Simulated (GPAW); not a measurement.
# CaF2 (Fluorite): optical spectrum from first principles

Aim: the dielectric function of CaF2 (Fluorite), and the optical constants that follow from it.

Main program and level: GPAW 26.7.0; DFT, PBE, plane-wave PAW (GPAW data sets), scalar-relativistic, RPA, optical limit.

## 1. The structure

It takes space group Fm-3m (No. 225, cubic). The conventional cell has a = 5.462 Å, b = 5.462 Å, c = 5.462 Å, α = 90.00°, β = 90.00°, γ = 90.00°. Nearest to Ca lie 8 F at 2.37 Å. Nearest to F lie 4 Ca at 2.37 Å. Farther neighbours and most contacts between anions are not listed.

## 2. Ground state

First the ground state: is it a metal or has it a gap?

This step: DFT, PBE, plane-wave PAW (GPAW data sets), scalar-relativistic, ground state (GPAW 26.7.0).

File gs.py:

```python
from ase import Atoms
from ase.dft.bandgap import bandgap
from gpaw import GPAW, PW, FermiDirac

atoms = Atoms(['Ca', 'F', 'F'],
              cell=[[0.000000000000, 2.731000000000, 2.731000000000],
                    [2.731000000000, 0.000000000000, 2.731000000000],
                    [2.731000000000, 2.731000000000, 0.000000000000]],
              scaled_positions=[[0.000000000000, 0.000000000000, 0.000000000000],
                                [0.750000000000, 0.750000000000, 0.750000000000],
                                [0.250000000000, 0.250000000000, 0.250000000000]],
              pbc=[True, True, True])
atoms.calc = GPAW(mode=PW(500), xc='PBE', kpts={'size': (7, 7, 7), 'gamma': True},
                  occupations=FermiDirac(0.05), maxiter=150, txt='gs.txt')
print('energy (eV)', atoms.get_potential_energy())
print('Fermi level (eV)', atoms.calc.get_fermi_level())
print('valence electrons', atoms.calc.get_number_of_electrons())
print('gap (eV)', bandgap(atoms.calc, output=None)[0])
print('direct gap (eV)', bandgap(atoms.calc, direct=True, output=None)[0])
atoms.calc.write('gs.gpw')
```

Run with:

```
> OMP_NUM_THREADS=1 python gs.py
```

Numbers of over 12 decimals in the logs are rounded to 6 here.

Output:

```text
__  _  _
 | _ |_)|_||  |
 |__||  | ||/\| - 26.7.0

Versions:
  Python: 3.12.14
  ASE:    3.29.0
  Numpy:  2.5.5
  Scipy:  1.18.1
  Libxc:  7.0.0

Input parameters:
  mode=PW(ecut=500.0),
  kpts=MonkhorstPack(size=(7, 7, 7), gamma=True),
  maxiter=150,
  occupations=Occupations(name='fermi-dirac', width=0.05, fixmagmom=False),
  xc=XC(name='PBE')

Diagonalizing LCAO Hamiltonian
Converting LCAO to pw mode

                    F

           F

       Ca

Atoms  # Å, Bohr magnetons
|   | symbol |        x |        y |        z |    initial magnetic moments |
| 0 |     Ca | 0.000000 | 0.000000 | 0.000000 | ( 0.0000,  0.0000,  0.0000) |
| 1 |      F | 4.096500 | 4.096500 | 4.096500 | ( 0.0000,  0.0000,  0.0000) |
| 2 |      F | 1.365500 | 1.365500 | 1.365500 | ( 0.0000,  0.0000,  0.0000) |

Unit cell  # Å
| periodic |        x |        y |        z |  lengths |    angles |
|      yes | 0.000000 | 2.731000 | 2.731000 | 3.862217 | 60.000000 |
|      yes | 2.731000 | 0.000000 | 2.731000 | 3.862217 | 60.000000 |
|      yes | 2.731000 | 2.731000 | 0.000000 | 3.862217 | 60.000000 |

Number of symmetries: 48
Symmetry operations  # r_c * U_cc + t_c -> r_c
|    | kind |            matrix            |
|  0 |  σ   |  1, 0, 0,  1, 0,-1,  1,-1, 0 |
|  1 |  C2  |  1, 0, 0,  1,-1, 0,  1, 0,-1 |
|  2 |  E   |  1, 0, 0,  0, 1, 0,  0, 0, 1 |
|  3 |  σ   |  1, 0, 0,  0, 0, 1,  0, 1, 0 |
|  4 |  C4  |  1, 0,-1,  1, 0, 0,  1,-1, 0 |
|  5 |  S6  |  1, 0,-1,  1,-1, 0,  1, 0, 0 |
|  6 |  σ   |  1, 0,-1,  0, 1,-1,  0, 0,-1 |
|  7 |  C3  |  1, 0,-1,  0, 0,-1,  0, 1,-1 |
|  8 |  S6  |  1,-1, 0,  1, 0, 0,  1, 0,-1 |
|  9 |  C4  |  1,-1, 0,  1, 0,-1,  1, 0, 0 |
| 10 |  C3  |  1,-1, 0,  0,-1, 1,  0,-1, 0 |
| 11 |  σ   |  1,-1, 0,  0,-1, 0,  0,-1, 1 |
| 12 |  σ   |  0, 1, 0,  1, 0, 0,  0, 0, 1 |
| 13 |  C4  |  0, 1, 0,  0, 1,-1, -1, 1, 0 |
| 14 |  C3  |  0, 1, 0,  0, 0, 1,  1, 0, 0 |
| 15 |  S6  |  0, 1, 0, -1, 1, 0,  0, 1,-1 |
| 16 |  C2  |  0, 1,-1,  1, 0,-1,  0, 0,-1 |
| 17 |  σ   |  0, 1,-1,  0, 1, 0, -1, 1, 0 |
| 18 |  S4  |  0, 1,-1,  0, 0,-1,  1, 0,-1 |
| 19 |  C4  |  0, 1,-1, -1, 1, 0,  0, 1, 0 |
| 20 |  C3  |  0, 0, 1,  1, 0, 0,  0, 1, 0 |
| 21 |  σ   |  0, 0, 1,  0, 1, 0,  1, 0, 0 |
| 22 |  S6  |  0, 0, 1,  0,-1, 1, -1, 0, 1 |
| 23 |  C4  |  0, 0, 1, -1, 0, 1,  0,-1, 1 |
| 24 |  S4  |  0, 0,-1,  1, 0,-1,  0, 1,-1 |
| 25 |  C3  |  0, 0,-1,  0, 1,-1,  1, 0,-1 |
| 26 |  C2  |  0, 0,-1,  0,-1, 0, -1, 0, 0 |
| 27 |  S6  |  0, 0,-1, -1, 0, 0,  0,-1, 0 |
| 28 |  S4  |  0,-1, 1,  1,-1, 0,  0,-1, 0 |
| 29 |  C4  |  0,-1, 1,  0, 0, 1, -1, 0, 1 |
| 30 |  C2  |  0,-1, 1,  0,-1, 0,  1,-1, 0 |
| 31 |  σ   |  0,-1, 1, -1, 0, 1,  0, 0, 1 |
| 32 |  C3  |  0,-1, 0,  1,-1, 0,  0,-1, 1 |
| 33 |  S6  |  0,-1, 0,  0, 0,-1, -1, 0, 0 |
| 34 |  S4  |  0,-1, 0,  0,-1, 1,  1,-1, 0 |
| 35 |  C2  |  0,-1, 0, -1, 0, 0,  0, 0,-1 |
| 36 |  C2  | -1, 1, 0,  0, 1, 0,  0, 1,-1 |
| 37 |  S6  | -1, 1, 0,  0, 1,-1,  0, 1, 0 |
| 38 |  S4  | -1, 1, 0, -1, 0, 1, -1, 0, 0 |
| 39 |  C3  | -1, 1, 0, -1, 0, 0, -1, 0, 1 |
| 40 |  S6  | -1, 0, 1,  0, 0, 1,  0,-1, 1 |
| 41 |  C2  | -1, 0, 1,  0,-1, 1,  0, 0, 1 |
| 42 |  C3  | -1, 0, 1, -1, 1, 0, -1, 0, 0 |
| 43 |  S4  | -1, 0, 1, -1, 0, 0, -1, 1, 0 |
| 44 |  C2  | -1, 0, 0,  0, 0,-1,  0,-1, 0 |
| 45 |  i   | -1, 0, 0,  0,-1, 0,  0, 0,-1 |
| 46 |  σ   | -1, 0, 0, -1, 1, 0, -1, 0, 1 |
| 47 |  C2  | -1, 0, 0, -1, 0, 1, -1, 1, 0 |

BZ-sampling:
  Number of BZ points: 343
  Number of IBZ points: 20

  Monkhorst-Pack size: [7, 7, 7]
  Monkhorst-Pack shift: [0, 0, 0]

K-points  # in reciprocal-cell coordinates
|     |                                coordinates |     weight |
|   0 | (  0.00000000,   0.00000000,   0.00000000) | 0.00291545 |
|   1 | (  0.14285714,   0.14285714,   0.00000000) | 0.01749271 |
|   2 | (  0.14285714,   0.14285714,   0.14285714) | 0.02332362 |
|   3 | (  0.28571429,   0.14285714,   0.14285714) | 0.03498542 |
|   4 | (  0.28571429,   0.28571429,   0.00000000) | 0.01749271 |
|   5 | (  0.28571429,   0.28571429,   0.14285714) | 0.06997085 |
|   6 | (  0.28571429,   0.28571429,   0.28571429) | 0.02332362 |
|   7 | (  0.42857143,  -0.28571429,  -0.28571429) | 0.03498542 |
|   8 | (  0.42857143,   0.28571429,  -0.42857143) | 0.13994169 |
|   9 | (  0.42857143,   0.28571429,  -0.28571429) | 0.06997085 |
| ... |                                            |            |
|  19 | (  0.42857143,   0.42857143,   0.42857143) | 0.02332362 |

Plane wave coefficients: 1047
Cutoff: 500.0 eV

Spin-components: 1 (collinear spins)
Bands:           13
Projectors:      15
Spin-degeneracy: 2
Datatype:        complex128

Parallelization:
  kpt:    1
  domain: 1
  band:   1

Density:
  Valence electrons: 24.0
  Components: 1
  Grid points: [20 20 20]
  Charge: 0.0  # |e|

Potential:
  Grid points: [20 20 20]

species:
  Ca:
    name:    Calcium
    id:
    Z:       20.0
    valence: 10
    core:    10
    charge:  0.0  # [|e|]
    compensation charges:
      type: gauss
      rc: 0.37  # [Å]
      lmax: 2
    cutoffs:
      filter: 2.10  # [Å]
      core: 1.17  # [Å]
    projectors
    | kind |    occ | energy [eV] | rcut [Å] |
    |   3s |  2.000 |     -47.086 |    1.175 |
    |   4s |  2.000 |      -3.766 |    1.175 |
    |   3p |  6.000 |     -28.008 |    1.154 |
    |    p |        |      -0.797 |    1.154 |
    |    d |        |       0.000 |    0.937 |

    Using partial waves for Ca as LCAO basis

  F:
    name:    Fluorine
    id:
    Z:       9.0
    valence: 7
    core:    2
    charge:  0.0  # [|e|]
    compensation charges:
      type: gauss
      rc: 0.20  # [Å]
      lmax: 2
    cutoffs:
      filter: 1.14  # [Å]
      core: 0.74  # [Å]
    projectors
    | kind |    occ | energy [eV] | rcut [Å] |
    |   2s |  2.000 |     -29.898 |    0.635 |
    |   2p |  5.000 |     -11.110 |    0.635 |
    |    s |        |      -2.687 |    0.635 |
    |    p |        |      16.102 |    0.635 |
    |    d |        |       0.000 |    0.635 |

    Using partial waves for F as LCAO basis

Reference energy: -23939.030803  # eV

eigensolver:
  PPCG
  Converge bands: occupied
  niter=2

density mixing:
  MSR1-Mixer
  Pratt-step length: 0.05
  Maximum mixing coefficient: 0.75
  Old densities: 10
  SVD Regularization: 0.005
  Good broyden scale: 1.0
  Trust region scale: 1.0
  Backstep threshold: 4.0
  History deletion threshold: 6.0
  Fourier metric: weight=20.0, sigma=0.015

occupation numbers:
  Fermi-Dirac:
    width: 0.0500  # eV

poisson solver:
  ecut: 4000.0  # eV

xc functional:
  name: PBE with 2 nearest neighbor stencil

convergence criteria:
- Maximum [total energy] change in last 3 cyles: 0.0005 eV / valence electron
- Maximum integral of absolute [dens]ity change: 0.0001 electrons / valence electron
- Maximum integral of absolute [eigenst]ate change: 4e-08 eV^2 / valence electron
maximum number of iterations: 150

SCF iterations
|iter     |      energy | eigst |  dens |
|iter:   1||  -17.868098 | -0.12 |       |
|iter:   2||  -17.662357 | -1.77 | -1.13 |
|iter:   3||  -17.075186 | -0.46 | -1.17 |
|iter:   4||  -17.100255 | -2.30 | -1.58 |
|iter:   5||  -17.116208 | -3.24 | -1.90 |
|iter:   6||  -17.116508 | -4.45 | -2.94 |
|iter:   7||  -17.116550c| -5.71 | -3.33 |
|iter:   8||  -17.116550c| -6.91 | -4.41c|
|iter:   9||  -17.116550c| -8.12c| -4.93c|

Converged in 9 steps
SCF loop duration: 3.141 s (0.349 s/step)
Energy contributions relative to reference atoms: (reference = -23939.030803)

Energy contributions:
  Kinetic:          20.387240
  Coulomb:         -18.599997
  Zero:             -0.115203
  External:          0.000000
  Xc:              -18.788590
  Entropy:          -0.000000
  Spinorbit:         0.000000
  ----------------------------
  Free energy:     -17.116550
  Extrapolated:    -17.116550

dipole moment: (-18.015191, -18.015191, -18.015191)  # |e|*Ang

Fermi level: 3.250
Eigenvalues  # (at kpt = [0.000, 0.000, 0.000])
| band index |      eig [eV] | occ [0-2] |
|          0 |       -35.067 |     2.000 |
|        ... |               |           |
|          4 |       -16.033 |     2.000 |
|          5 |       -16.033 |     2.000 |
|          6 |        -1.135 |     2.000 |
|          7 |        -1.134 |     2.000 |
|          8 |        -1.134 |     2.000 |
|          9 |         0.716 |     2.000 |
|         10 |         0.718 |     2.000 |
|         11 |         0.718 |     2.000 |
|         12 |         8.244 |     0.000 |

Gap: 7.309 eV
Transition (v -> c):
  (s=0, k=15, n=11, [0.43, 0.43, -0.14]) -> (s=0, k=0, n=12, [0.00, 0.00, 0.00])
Direct/indirect transitions are different
Direct gap: 7.526 eV
Transition at: (s=0, k=0, n=11, [0.00, 0.00, 0.00])

--- standard output ---
energy (eV) -17.116550
Fermi level (eV) 3.250222
valence electrons 24.0
gap (eV) 7.309332
direct gap (eV) 7.525954
```

Run time: 4.4 s. Hardware: 1 thread of Arm Neoverse V2, shared host; peak memory 0.13 GiB.

This step gave:

```
energy                 : -17.12 eV
Fermi energy           : 3.250 eV
gap on the k-mesh      : 7.309 eV
direct gap on the mesh : 7.526 eV
electrons              : 24
```

There is a gap, 7.31 eV on this mesh (points off the mesh can give less), so no carriers' term is needed.

## 3. Bands for the response

The response needs many more empty bands than the density does.

This step: DFT, PBE, plane-wave PAW (GPAW data sets), scalar-relativistic, bands at fixed density (GPAW 26.7.0).

File nscf.py:

```python
from ase.dft.bandgap import bandgap
from gpaw import GPAW, FermiDirac

calc = GPAW('gs.gpw').fixed_density(kpts={'size': (10, 10, 10), 'gamma': True}, nbands=40, convergence={'bands': 34},
                                    occupations=FermiDirac(0.001), txt='nscf.txt')
print('gap (eV)', bandgap(calc, output=None)[0])
print('direct gap (eV)', bandgap(calc, direct=True, output=None)[0])
print('top band over the Fermi level (eV)', min(calc.get_eigenvalues(kpt=k)[33] for k in range(len(calc.get_ibz_k_points()))) - calc.get_fermi_level())
calc.write('full.gpw', mode='all')
```

Run with:

```
> OMP_NUM_THREADS=1 python nscf.py
```

Output:

```text
Diagonalizing LCAO Hamiltonian
Converting LCAO to pw mode
convergence criteria:
- Maximum integral of absolute [eigenst]ate change: 4e-08 eV^2 / valence electron
maximum number of iterations: 150

SCF iterations
|iter     |      energy | eigst |  dens |
|iter:   1||             | +3.38 |       |
|iter:   2||             | +1.82 |       |
|iter:   3||             | +0.74 |       |
|iter:   4||             | -0.30 |       |
|iter:   5||             | -1.28 |       |
|iter:   6||             | -2.07 |       |
|iter:   7||             | -3.00 |       |
|iter:   8||             | -3.98 |       |
|iter:   9||             | -5.04 |       |
|iter:  10||             | -6.03 |       |
|iter:  11||             | -7.01 |       |
|iter:  12||             | -7.64c|       |
SCF steps: 12
  __  _  _
 | _ |_)|_||  |
 |__||  | ||/\| - 26.7.0

Versions:
  Python: 3.12.14
  ASE:    3.29.0
  Numpy:  2.5.5
  Scipy:  1.18.1
  Libxc:  7.0.0

Input parameters:
  mode=PW(ecut=500.0),
  convergence={'bands': 34},
  gpts=array([20, 20, 20]),
  kpts=MonkhorstPack(size=(10, 10, 10), gamma=True),
  maxiter=150,
  nbands=40,
  occupations=Occupations(name='fermi-dirac', width=0.001, fixmagmom=False),
  parallel={},
  xc=XC(name='PBE')

--- standard output ---
gap (eV) 7.282627
direct gap (eV) 7.525954
top band over the Fermi level (eV) 32.558381
```

It took 29 s on 1 thread; peak memory 0.18 GiB.

Numbers from this step:

| Property | Result |
| --- | --- |
| gap on the k-mesh | 7.283 eV |

## 4. Dielectric function, RPA

Local fields let the induced charge screen the field inside the cell, which as a rule lowers ε, most along directions where the density is uneven.

This step: DFT, PBE, plane-wave PAW (GPAW data sets), scalar-relativistic, RPA, optical limit (GPAW 26.7.0).

File df.py:

```python
from gpaw.response.df import DielectricFunction

df = DielectricFunction('full.gpw', frequencies={'type': 'nonlinear', 'domega0': 0.03, 'omega2': 8},
                        ecut=60,
                        eta=0.15,
                        nbands=34,
                        txt='df.txt')
for direction in ['x']:
    df.get_dielectric_function(xc='RPA', direction=direction, filename=f'df_{direction}.csv')
```

Run with:

```
> OMP_NUM_THREADS=1 python df.py
```

Output:

```text
Using integrator: PointIntegrator
NonLinearFrequencyDescriptor(from 0.000 to 73.623 eV, 511 points)
Nonperiodic BCs:  [False False False]
Using integrator: PointIntegrator
NonLinearFrequencyDescriptor(from 0.000 to 73.623 eV, 511 points)
Nonperiodic BCs:  [False False False]

Calculating chi0 body with:
    Ground state adapter containing:
    Number of spins: 1
    Number of kpoints: 1000
    Number of irreducible kpoints: 47
    Number of completely occupied states: 12
    Number of partially occupied states: 12

    Linear response parametrization:
    q_c: [0.0, 0.0, 0.0]
    Number of frequency points: 511
    Planewave cutoff: 60.0
    Number of bands: 34
    Number of planewaves: 51
    Broadening (eta): 0.15

Integrating chi0 body.

Symmetries of q_c:
    Direct symmetries (Uq -> q): 48
    Indirect symmetries (TUq -> q): 0
In total 48 allowed symmetries.

47 groups of equivalent kpoints. 95.3% reduction.

Integral kind: spectral function

Calculating chi0 optical extensions with:
    Ground state adapter containing:
    Number of spins: 1
    Number of kpoints: 1000
    Number of irreducible kpoints: 47
    Number of completely occupied states: 12
    Number of partially occupied states: 12

    Linear response parametrization:
    Number of frequency points: 511
    Planewave cutoff: 60.0
    Number of bands: 34
    Number of planewaves: 51
    Broadening (eta): 0.15
Integrating chi0 head and wings.

Symmetries of q_c:
    Direct symmetries (Uq -> q): 48
    Indirect symmetries (TUq -> q): 0
In total 48 allowed symmetries.

47 groups of equivalent kpoints. 95.3% reduction.

Integral kind: spectral function wings
```

The job ended after 5.6 s (1 thread; peak memory 0.26 GiB).

Numbers from this step:

- electronic dielectric constant ε∞, mean over x, y and z (by symmetry where fewer were run): 2.160
- main peak of Im epsilon, first axis: 10.47 eV
- centre of weight of the strongest loss peak in the window: 13.19 eV

Values under the direct gap are tails of Lorentzian lines. Im ε, E ∥ x against photon energy; read off at these points:

| photon energy (eV) | Im ε, E ∥ x |
| --- | --- |
| 0.0 | 0 |
| 0.5 | 0.00107 |
| 1.0 | 0.00218 |
| 1.5 | 0.00334 |
| 2.0 | 0.00459 |
| 2.5 | 0.00598 |
| 3.0 | 0.00757 |
| 3.5 | 0.00942 |
| 4.0 | 0.0117 |
| 4.5 | 0.0144 |
| 5.0 | 0.0180 |
| 5.5 | 0.0228 |
| 6.0 | 0.0297 |
| 6.5 | 0.0406 |
| 7.0 | 0.0620 |
| 7.5 | 0.152 |
| 8.0 | 0.379 |
| 8.5 | 0.677 |
| 9.0 | 0.808 |
| 9.5 | 1.77 |
| 10.0 | 3.65 |
| 10.5 | 4.17 |
| 11.0 | 3.26 |
| 11.5 | 2.47 |
| 12.0 | 2.04 |
| 12.5 | 1.42 |
| 13.0 | 0.736 |
| 13.5 | 0.376 |
| 14.0 | 0.332 |
| 14.5 | 0.353 |
| 15.0 | 0.494 |
| 15.5 | 0.530 |
| 16.0 | 0.598 |
| 16.5 | 0.573 |
| 17.0 | 0.583 |
| 17.5 | 0.597 |
| 18.0 | 0.555 |
| 18.5 | 0.499 |
| 19.0 | 0.558 |
| 19.5 | 0.546 |
| 20.0 | 0.460 |
| 20.5 | 0.584 |
| 21.0 | 0.588 |
| 21.5 | 0.557 |

Table of Re ε, E ∥ x by photon energy:

| photon energy (eV) | Re ε, E ∥ x |
| --- | --- |
| 0.0 | 2.16 |
| 0.5 | 2.16 |
| 1.0 | 2.17 |
| 1.5 | 2.18 |
| 2.0 | 2.19 |
| 2.5 | 2.21 |
| 3.0 | 2.23 |
| 3.5 | 2.26 |
| 4.0 | 2.29 |
| 4.5 | 2.34 |
| 5.0 | 2.39 |
| 5.5 | 2.46 |
| 6.0 | 2.54 |
| 6.5 | 2.66 |
| 7.0 | 2.82 |
| 7.5 | 3.08 |
| 8.0 | 3.20 |
| 8.5 | 3.39 |
| 9.0 | 3.84 |
| 9.5 | 4.66 |
| 10.0 | 3.77 |
| 10.5 | 2.03 |
| 11.0 | 0.388 |
| 11.5 | 0.374 |
| 12.0 | 0.277 |
| 12.5 | -0.264 |
| 13.0 | 0.0411 |
| 13.5 | 0.407 |
| 14.0 | 0.764 |
| 14.5 | 1.09 |
| 15.0 | 1.13 |
| 15.5 | 1.20 |
| 16.0 | 1.14 |
| 16.5 | 1.23 |
| 17.0 | 1.17 |
| 17.5 | 1.25 |
| 18.0 | 1.11 |
| 18.5 | 1.23 |
| 19.0 | 1.34 |
| 19.5 | 1.30 |
| 20.0 | 1.33 |
| 20.5 | 1.37 |
| 21.0 | 1.50 |
| 21.5 | 1.58 |

Table of refractive index n and extinction k by photon energy:

| photon energy (eV) | n | k |
| --- | --- | --- |
| 0 | 1.47 | 0 |
| 1 | 1.47 | 7.4e-4 |
| 2 | 1.48 | 0.00155 |
| 3 | 1.49 | 0.00253 |
| 4 | 1.51 | 0.00385 |
| 5 | 1.55 | 0.00582 |
| 6 | 1.59 | 0.00930 |
| 7 | 1.68 | 0.0184 |
| 8 | 1.79 | 0.106 |
| 9 | 1.97 | 0.205 |
| 10 | 2.12 | 0.860 |
| 11 | 1.36 | 1.20 |
| 12 | 1.08 | 0.945 |
| 13 | 0.624 | 0.590 |
| 14 | 0.893 | 0.186 |
| 15 | 1.09 | 0.227 |
| 16 | 1.10 | 0.271 |
| 17 | 1.11 | 0.262 |
| 18 | 1.08 | 0.256 |
| 19 | 1.18 | 0.236 |
| 20 | 1.17 | 0.196 |
| 21 | 1.25 | 0.236 |

Values under the direct gap are tails of Lorentzian lines. Table of Im ε, E ∥ x by photon energy; read off at these points:

| photon energy (eV) | without local fields | with local fields |
| --- | --- | --- |
| 0.0 | 0 | 0 |
| 0.5 | 0.00116 | 0.00107 |
| 1.0 | 0.00235 | 0.00218 |
| 1.5 | 0.00361 | 0.00334 |
| 2.0 | 0.00496 | 0.00459 |
| 2.5 | 0.00646 | 0.00598 |
| 3.0 | 0.00817 | 0.00757 |
| 3.5 | 0.0102 | 0.00942 |
| 4.0 | 0.0126 | 0.0117 |
| 4.5 | 0.0155 | 0.0144 |
| 5.0 | 0.0193 | 0.0180 |
| 5.5 | 0.0245 | 0.0228 |
| 6.0 | 0.0318 | 0.0297 |
| 6.5 | 0.0433 | 0.0406 |
| 7.0 | 0.0657 | 0.0620 |
| 7.5 | 0.158 | 0.152 |
| 8.0 | 0.389 | 0.379 |
| 8.5 | 0.698 | 0.677 |
| 9.0 | 0.862 | 0.808 |
| 9.5 | 2.02 | 1.77 |
| 10.0 | 4.01 | 3.65 |
| 10.5 | 4.37 | 4.17 |
| 11.0 | 3.30 | 3.26 |
| 11.5 | 2.60 | 2.47 |
| 12.0 | 2.16 | 2.04 |
| 12.5 | 1.41 | 1.42 |
| 13.0 | 0.731 | 0.736 |
| 13.5 | 0.379 | 0.376 |
| 14.0 | 0.339 | 0.332 |
| 14.5 | 0.357 | 0.353 |
| 15.0 | 0.505 | 0.494 |
| 15.5 | 0.560 | 0.530 |
| 16.0 | 0.635 | 0.598 |
| 16.5 | 0.629 | 0.573 |
| 17.0 | 0.634 | 0.583 |
| 17.5 | 0.670 | 0.597 |
| 18.0 | 0.612 | 0.555 |
| 18.5 | 0.575 | 0.499 |
| 19.0 | 0.680 | 0.558 |
| 19.5 | 0.640 | 0.546 |
| 20.0 | 0.547 | 0.460 |
| 20.5 | 0.686 | 0.584 |
| 21.0 | 0.744 | 0.588 |
| 21.5 | 0.724 | 0.557 |

The reflectivity at normal incidence, E ∥ x has structure finer than the step of the table below, so its rows give means over 1 eV, whole bins alone (the curve runs from 0 to 21.9 eV). Peaks (eV: height): 10.8: 23.7, 12.4: 23.1.

Table of reflectivity at normal incidence, E ∥ x by photon energy; means over each step:

photon energy (eV), reflectivity at normal incidence, E ∥ x (%) and a bar:
```
        1        3.7 ###
        2        3.7 ####
        3        3.9 ####
        4        4.2 ####
        5        4.6 #####
        6        5.3 ######
        7        6.5 ########
        8        8.5 ###########
        9       11.4 ###############
       10       18.9 ##########################
       11       21.4 ##############################
       12       19.5 ###########################
       13       15.9 ######################
       14        1.7 #
       15        1.3 
       16        1.8 #
       17        1.8 #
       18        1.7 #
       19        1.7 
       20        1.8 #
       21        2.2 #
```

At chosen wavelengths:

| wavelength (nm) | n | k | R (%) | 1/α |
| --- | --- | --- | --- | --- |
| 1550 | 1.47 | 0.001 | 3.6 | 210 µm |
| 1064 | 1.47 | 0.001 | 3.7 | 98 µm |
| 800 | 1.48 | 0.001 | 3.7 | 54 µm |
| 633 | 1.48 | 0.002 | 3.7 | 33 µm |
| 450 | 1.49 | 0.002 | 3.9 | 16 µm |
| 405 | 1.49 | 0.003 | 3.9 | 12 µm |
| 193 | 1.62 | 0.012 | 5.7 | 1.3 µm |

Below the direct gap, k and the depth come from the tails of the Lorentzian lines, not from transitions.

## 5. Results

```yaml
electronic_dielectric_constant_eps_infinity_mean_over_x_y_and_z_by_symmetry_where_fewer_were_run_rpa: 2.16
main_peak_of_im_epsilon_first_axis: 10.5 eV
centre_of_weight_of_the_strongest_loss_peak_in_the_window_first_axis: 13.2 eV
```

In words: At this level (PBE, RPA) CaF2 has ε∞ = 2.16 and n = 1.47 at 1550 nm, and Im ε peaks at 10.5 eV. On the mesh the gap is 7.28 eV and the least direct gap 7.53 eV, so on this mesh the band edges lie at different points. Local fields change the static value along x from 2.28 to 2.16 (-5 %). Distinct maxima of Im ε, read by a parabola through the highest points, lie at 10.47 eV (4.2) and 17.72 eV (0.66). Excitons and phonon-assisted transitions are missing; PBE gaps are as a rule too small, which pulls the onset down and ε∞ up. The sum runs over mesh points, so small or evenly spaced maxima can still be ripples of the mesh. In this version of GPAW the matrix elements of the optical limit are incomplete, which can lower ε − 1 by up to a tenth where first-row anions or d states rule, and shift it by more in d metals.

[Machine, clock and banner lines and Python warnings are left out of the logs.]

[Logs are printed without paths, hosts, clocks, repeated set-up lines and the standing remarks that a program may print on its own settings, such as how far it seeks lower states.]

[Hosts, paths, dates, database ids (printed as entryN), source tags and the programs' standing remarks are cut or masked in the printed files.]
